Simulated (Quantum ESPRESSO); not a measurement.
# Bands by layer and vacuum level of the (210) face of fcc Al (12-atom slab), part 7 of 11

How far below the vacuum do the levels of the (210) face of fcc Al (12-atom slab) lie, and where along the normal do they sit?

Quantum ESPRESSO 7.5; DFT, PBEsol, plane waves, ultrasoft GBRV pseudopotentials, scalar-relativistic.

So far. Step 8 (Projected DOS and spectra): At the Fermi level the DOS is 5.34 states/eV a cell, and on the broadened curves Al 3p holds 69 % of the total there.

## (10) Before relaxation: self-consistent run

The unrelaxed cell shows how much of the result comes from relaxation.

The input, scf.in:

```
&control
  calculation = 'scf'
  prefix = 'pes'
  outdir = './tmp'
  pseudo_dir = './pp'
  tprnfor = .true.
/
&system
  ibrav = 0
  nat = 12
  ntyp = 1
  ecutwfc = 40.0
  ecutrho = 200.0
  occupations = 'smearing'
  nbnd = 29
  smearing = 'fd'
  degauss = 0.00367
/
&electrons
  conv_thr = 1.2e-08
  mixing_beta = 0.3
  electron_maxstep = 120
  mixing_mode = 'local-TF'
/
ATOMIC_SPECIES
Al 26.9815 al_pbesol_v1.uspp.F.UPF
CELL_PARAMETERS angstrom
 4.959739079 0.000000000 0.000000000
 -8.266231798 3.696771244 0.000000000
 0.000000000 0.000000000 23.960723567
ATOMIC_POSITIONS crystal
Al 1.000000000 0.316666667 0.707855233
Al 1.000000000 0.016666667 0.670063373
Al 1.000000000 0.716666667 0.632271512
Al 1.000000000 0.416666667 0.594479651
Al 1.000000000 0.116666667 0.556687791
Al 1.000000000 0.816666667 0.518895930
Al 1.000000000 0.516666667 0.481104070
Al 1.000000000 0.216666667 0.443312209
Al 1.000000000 0.916666667 0.405520349
Al 1.000000000 0.616666667 0.367728488
Al 1.000000000 0.316666667 0.329936627
Al 1.000000000 0.016666667 0.292144767
K_POINTS automatic
18 18 1 0 0 0
```

On the command line:

```
$ OMP_NUM_THREADS=1 mpirun -n 8 pw.x -nk 8 -in scf.in > scf.out
```

The program printed:

```text
[banner, memory and clock lines left out]
Program PWSCF v.7.5 starts

          URL

     Message from routine setup:
     using ibrav=0 with symmetry is DISCOURAGED, use correct ibrav instead

     G-vector sticks info

     bravais-lattice index     =            0
     lattice parameter (alat)  =       9.3725  a.u.
     unit-cell volume          =    2964.6808 (a.u.)^3
     number of atoms/cell      =           12
     number of atomic types    =            1
     number of electrons       =        36.00
     number of Kohn-Sham states=           29
     kinetic-energy cutoff     =      40.0000  Ry
     charge density cutoff     =     200.0000  Ry
     scf convergence threshold =      1.2E-08
     mixing beta               =       0.3000
     number of iterations used =            8  local-TF  mixing
     Exchange-correlation= SLA  PW   PSX  PSC
                           (   1   4  10   8   0   0   0)

     celldm(1)=   9.372549  celldm(2)=   0.000000  celldm(3)=   0.000000
     celldm(4)=   0.000000  celldm(5)=   0.000000  celldm(6)=   0.000000

     crystal axes: (cart. coord. in units of alat)
               a(1) = (   1.000000   0.000000   0.000000 )
               a(2) = (  -1.666667   0.745356   0.000000 )
               a(3) = (   0.000000   0.000000   4.831045 )

     reciprocal axes: (cart. coord. in units 2 pi/alat)
               b(1) = (  1.000000  2.236068 -0.000000 )
               b(2) = (  0.000000  1.341641  0.000000 )
               b(3) = (  0.000000 -0.000000  0.206995 )

     PseudoPot. # 1 for Al read from file:
     ./pp/al_pbesol_v1.uspp.F.UPF
     Pseudo is Ultrasoft + core correction, Zval =  3.0
     Generated by new atomic code, or converted to UPF format
     Using radial grid of  893 points,  3 beta functions with:
                l(1) =   0
                l(2) =   1
                l(3) =   2
     Q(r) pseudized with  8 coefficients,  rinner =    0.900   0.900   0.900
                                                       0.900   0.900

     atomic species   valence    mass     pseudopotential
     Al                3.00    26.98150     Al( 1.00)

      2 Sym. Ops., with inversion, found ( 1 have fractional translation)

   Cartesian axes

     site n.     atom                  positions (alat units)
         1        Al     tau(   1) = (   0.4722222   0.2360294   3.4196806  )
         2        Al     tau(   2) = (   0.9722222   0.0124226   3.2371064  )
         3        Al     tau(   3) = (  -0.1944444   0.5341718   3.0545322  )
         4        Al     tau(   4) = (   0.3055556   0.3105650   2.8719581  )
         5        Al     tau(   5) = (   0.8055556   0.0869582   2.6893839  )
         6        Al     tau(   6) = (  -0.3611111   0.6087074   2.5068097  )
         7        Al     tau(   7) = (   0.1388889   0.3851006   2.3242355  )
         8        Al     tau(   8) = (   0.6388889   0.1614938   2.1416613  )
         9        Al     tau(   9) = (  -0.5277778   0.6832430   1.9590871  )
        10        Al     tau(  10) = (  -0.0277778   0.4596362   1.7765129  )
        11        Al     tau(  11) = (   0.4722222   0.2360294   1.5939388  )
        12        Al     tau(  12) = (   0.9722222   0.0124226   1.4113646  )

     number of k points=   164  Fermi-Dirac smearing, width (Ry)=  0.0037

     Number of k-points >= 100: set verbosity='high' to print them.

     Dense  grid:   141609 G-vectors     FFT dimensions: (  45,  81, 216)

     Smooth grid:   101407 G-vectors     FFT dimensions: (  40,  72, 192)

     Initial potential from superposition of free atoms

     starting charge      35.9718, renormalised to      36.0000

     negative rho (up, down):  2.774E-04 0.000E+00
     Starting wfcs are   48 randomized atomic wfcs

     per-process dynamical memory:   260.7 Mb

     Self-consistent Calculation

     iteration #  1     ecut=    40.00 Ry     beta= 0.30
     Davidson diagonalization with overlap
     ethr =  1.00E-02,  avg # of iterations =  3.0

     negative rho (up, down):  1.625E-05 0.000E+00

     total energy              =     -79.82786916 Ry
     estimated scf accuracy    <       1.29450107 Ry

     iteration #  2     ecut=    40.00 Ry     beta= 0.30
     Davidson diagonalization with overlap
     ethr =  3.60E-03,  avg # of iterations =  1.0

     negative rho (up, down):  3.266E-06 0.000E+00

     total energy              =     -79.71216949 Ry
     estimated scf accuracy    <       0.79813256 Ry

     iteration #  3     ecut=    40.00 Ry     beta= 0.30
     Davidson diagonalization with overlap
     ethr =  2.22E-03,  avg # of iterations =  1.1

     total energy              =     -79.76656660 Ry
     estimated scf accuracy    <       0.02558766 Ry

     iteration #  4     ecut=    40.00 Ry     beta= 0.30
     Davidson diagonalization with overlap
     ethr =  7.11E-05,  avg # of iterations =  7.5

     negative rho (up, down):  1.813E-03 0.000E+00

     total energy              =     -79.76470691 Ry
     estimated scf accuracy    <       0.02289430 Ry

     iteration #  5     ecut=    40.00 Ry     beta= 0.30
     Davidson diagonalization with overlap
     ethr =  6.36E-05,  avg # of iterations =  1.1

     negative rho (up, down):  1.720E-03 0.000E+00

     total energy              =     -79.76548649 Ry
     estimated scf accuracy    <       0.01268168 Ry

     iteration #  6     ecut=    40.00 Ry     beta= 0.30
     Davidson diagonalization with overlap
     ethr =  3.52E-05,  avg # of iterations =  1.1

     negative rho (up, down):  7.468E-07 0.000E+00

     total energy              =     -79.76437677 Ry
     estimated scf accuracy    <       0.00857822 Ry

     iteration #  7     ecut=    40.00 Ry     beta= 0.30
     Davidson diagonalization with overlap
     ethr =  2.38E-05,  avg # of iterations =  2.3

     negative rho (up, down):  3.147E-06 0.000E+00

     total energy              =     -79.76421797 Ry
     estimated scf accuracy    <       0.00286494 Ry

     iteration #  8     ecut=    40.00 Ry     beta= 0.30
     Davidson diagonalization with overlap
     ethr =  7.96E-06,  avg # of iterations =  3.4

     negative rho (up, down):  4.960E-03 0.000E+00

     total energy              =     -79.76378417 Ry
     estimated scf accuracy    <       0.00300384 Ry

     iteration #  9     ecut=    40.00 Ry     beta= 0.30
     Davidson diagonalization with overlap
     ethr =  7.96E-06,  avg # of iterations =  3.9

     negative rho (up, down):  6.684E-03 0.000E+00

     total energy              =     -79.76427320 Ry
     estimated scf accuracy    <       0.00026928 Ry

     iteration # 10     ecut=    40.00 Ry     beta= 0.30
     Davidson diagonalization with overlap
     c_bands:  1 eigenvalues not converged
     ethr =  7.48E-07,  avg # of iterations =  5.8

     negative rho (up, down):  7.984E-04 0.000E+00

     total energy              =     -79.76431551 Ry
     estimated scf accuracy    <       0.00036410 Ry

     iteration # 11     ecut=    40.00 Ry     beta= 0.30
     Davidson diagonalization with overlap
     ethr =  7.48E-07,  avg # of iterations =  2.4

     negative rho (up, down):  4.370E-04 0.000E+00

     total energy              =     -79.76435734 Ry
     estimated scf accuracy    <       0.00010112 Ry

     iteration # 12     ecut=    40.00 Ry     beta= 0.30
     Davidson diagonalization with overlap
     ethr =  2.81E-07,  avg # of iterations =  1.8

     negative rho (up, down):  2.700E-04 0.000E+00

     total energy              =     -79.76436786 Ry
     estimated scf accuracy    <       0.00000729 Ry

     iteration # 13     ecut=    40.00 Ry     beta= 0.30
     Davidson diagonalization with overlap
     ethr =  2.03E-08,  avg # of iterations =  2.2

     negative rho (up, down):  3.373E-04 0.000E+00

     total energy              =     -79.76437434 Ry
     estimated scf accuracy    <       0.00000169 Ry

     iteration # 14     ecut=    40.00 Ry     beta= 0.30
     Davidson diagonalization with overlap
     ethr =  4.69E-09,  avg # of iterations =  2.1

     negative rho (up, down):  3.579E-04 0.000E+00

     total energy              =     -79.76437480 Ry
     estimated scf accuracy    <       0.00000021 Ry

     iteration # 15     ecut=    40.00 Ry     beta= 0.30
     Davidson diagonalization with overlap
     ethr =  5.87E-10,  avg # of iterations =  2.7

     negative rho (up, down):  3.570E-04 0.000E+00

     total energy              =     -79.76437498 Ry
     estimated scf accuracy    <       0.00000033 Ry

     iteration # 16     ecut=    40.00 Ry     beta= 0.30
     Davidson diagonalization with overlap
     ethr =  5.87E-10,  avg # of iterations =  2.0

     negative rho (up, down):  3.628E-04 0.000E+00

     End of self-consistent calculation

     Number of k-points >= 100: set verbosity='high' to print the bands.

     the Fermi energy is     1.2048 ev

!    total energy              =     -79.76437498 Ry
     estimated scf accuracy    <          4.4E-09 Ry
     smearing contrib. (-TS)   =      -0.00319234 Ry
     internal energy E=F+TS    =     -79.76118264 Ry

     The total energy is F=E-TS. E is the sum of the following terms:
     one-electron contribution =    -514.25371933 Ry
     hartree contribution      =     266.37181352 Ry
     xc contribution           =     -50.41139247 Ry
     ewald contribution        =     218.53211564 Ry

     convergence has been achieved in  16 iterations

     negative rho (up, down):  3.628E-04 0.000E+00

     Forces acting on atoms (cartesian axes, Ry/au):

     atom    1 type  1   force =    -0.00081390    0.00036447   -0.01419060
     atom    2 type  1   force =    -0.00159511    0.00071291    0.00957633
     atom    3 type  1   force =     0.00085981   -0.00038491    0.00214524
     atom    4 type  1   force =    -0.00178182    0.00079790    0.00175782
     atom    5 type  1   force =     0.00028020   -0.00012560   -0.00117979
     atom    6 type  1   force =     0.00265613   -0.00118850    0.00029932
     atom    7 type  1   force =    -0.00265613    0.00118850   -0.00029932
     atom    8 type  1   force =    -0.00028020    0.00012560    0.00117979
     atom    9 type  1   force =     0.00178182   -0.00079790   -0.00175782
     atom   10 type  1   force =    -0.00085981    0.00038491   -0.00214524
     atom   11 type  1   force =     0.00159511   -0.00071291   -0.00957633
     atom   12 type  1   force =     0.00081390   -0.00036447    0.01419060

     Total force =     0.025273     Total SCF correction =     0.000025

     XML data file, charge density, pseudopotentials, collected wavefunctions

                                        0.00s GPU  (    1290 calls)
```

Wall time 8.2 min (8 MPI ranks of Arm Neoverse V1, shared host).

This step gave:

- free energy: -1085.2496 eV

## (11) Before relaxation: planar potential

pp.x writes the bare plus Hartree potential and average.x takes its planar mean, whose flat part in the vacuum is the vacuum level.

The input, pp.in:

```
&inputpp
  prefix = 'pes'
  outdir = './tmp'
  filplot = 'v.dat'
  plot_num = 11
/
```

The input, average.in:

```
1
v.dat
1.0
400
3
3.779
```

On the command line:

```
$ OMP_NUM_THREADS=1 pp.x -in pp.in > pp.out
$ OMP_NUM_THREADS=1 average.x < average.in > average.out
```

The program printed:

```text
[banner, memory and clock lines left out]
Program POST-PROC v.7.5 starts

          URL

     ./tmp/pes.save/

     IMPORTANT: XC functional enforced from input :
     Exchange-correlation= PBESOL
                           (   1   4  10   8   0   0   0)
     Any further DFT definition will be discarded
     Please, verify this is what you really want

     G-vector sticks info

     negative rho (up, down):  3.628E-04 0.000E+00

     Calling punch_plot, plot_num =  11
     Writing data to file  v.dat
     Message from routine chdens:
     namelist plot not found or invalid, exiting
```

Elapsed: 2.4 s, on 1 MPI rank.

Numbers from this step:

```
work function, upper face : 4.344 eV
work function, lower face : 4.344 eV
```

From the Fermi level. Planar mean, electrostatic potential against z:

```tsv
z (Å)	planar mean, electrostatic potential (eV)
0.0	4.34
0.5	4.34
1.0	4.34
1.5	4.34
2.0	4.34
2.5	4.34
3.0	4.34
3.5	4.34
4.0	4.33
4.5	4.29
5.0	4.17
5.5	3.76
6.0	2.46
6.5	-0.984
7.0	-4.82
7.5	-6.16
8.0	-6.52
8.5	-6.53
9.0	-6.57
9.5	-6.59
10.0	-6.59
10.5	-6.60
11.0	-6.57
11.5	-6.59
12.0	-6.55
12.5	-6.59
13.0	-6.57
13.5	-6.60
14.0	-6.60
14.5	-6.59
15.0	-6.57
15.5	-6.53
16.0	-6.51
16.5	-6.11
17.0	-4.62
17.5	-0.634
18.0	2.62
18.5	3.81
19.0	4.19
19.5	4.30
20.0	4.33
20.5	4.34
21.0	4.34
21.5	4.34
22.0	4.34
22.5	4.34
23.0	4.34
23.5	4.34
```

(Continued in part 8 of 11.)

[Logs are printed without paths, hosts, clocks, repeated set-up lines and the standing remarks that a program may print on its own settings, such as how far it seeks lower states.]

[Hosts, paths, dates, database ids (printed as entryN), source tags and the programs' standing remarks are cut or masked in the printed files.]

[Maps of the electrostatic potential energy from the unnamed code leave out the sawtooth potential of an applied field or a dipole correction, so their vacuum need not be flat; work functions include it.]
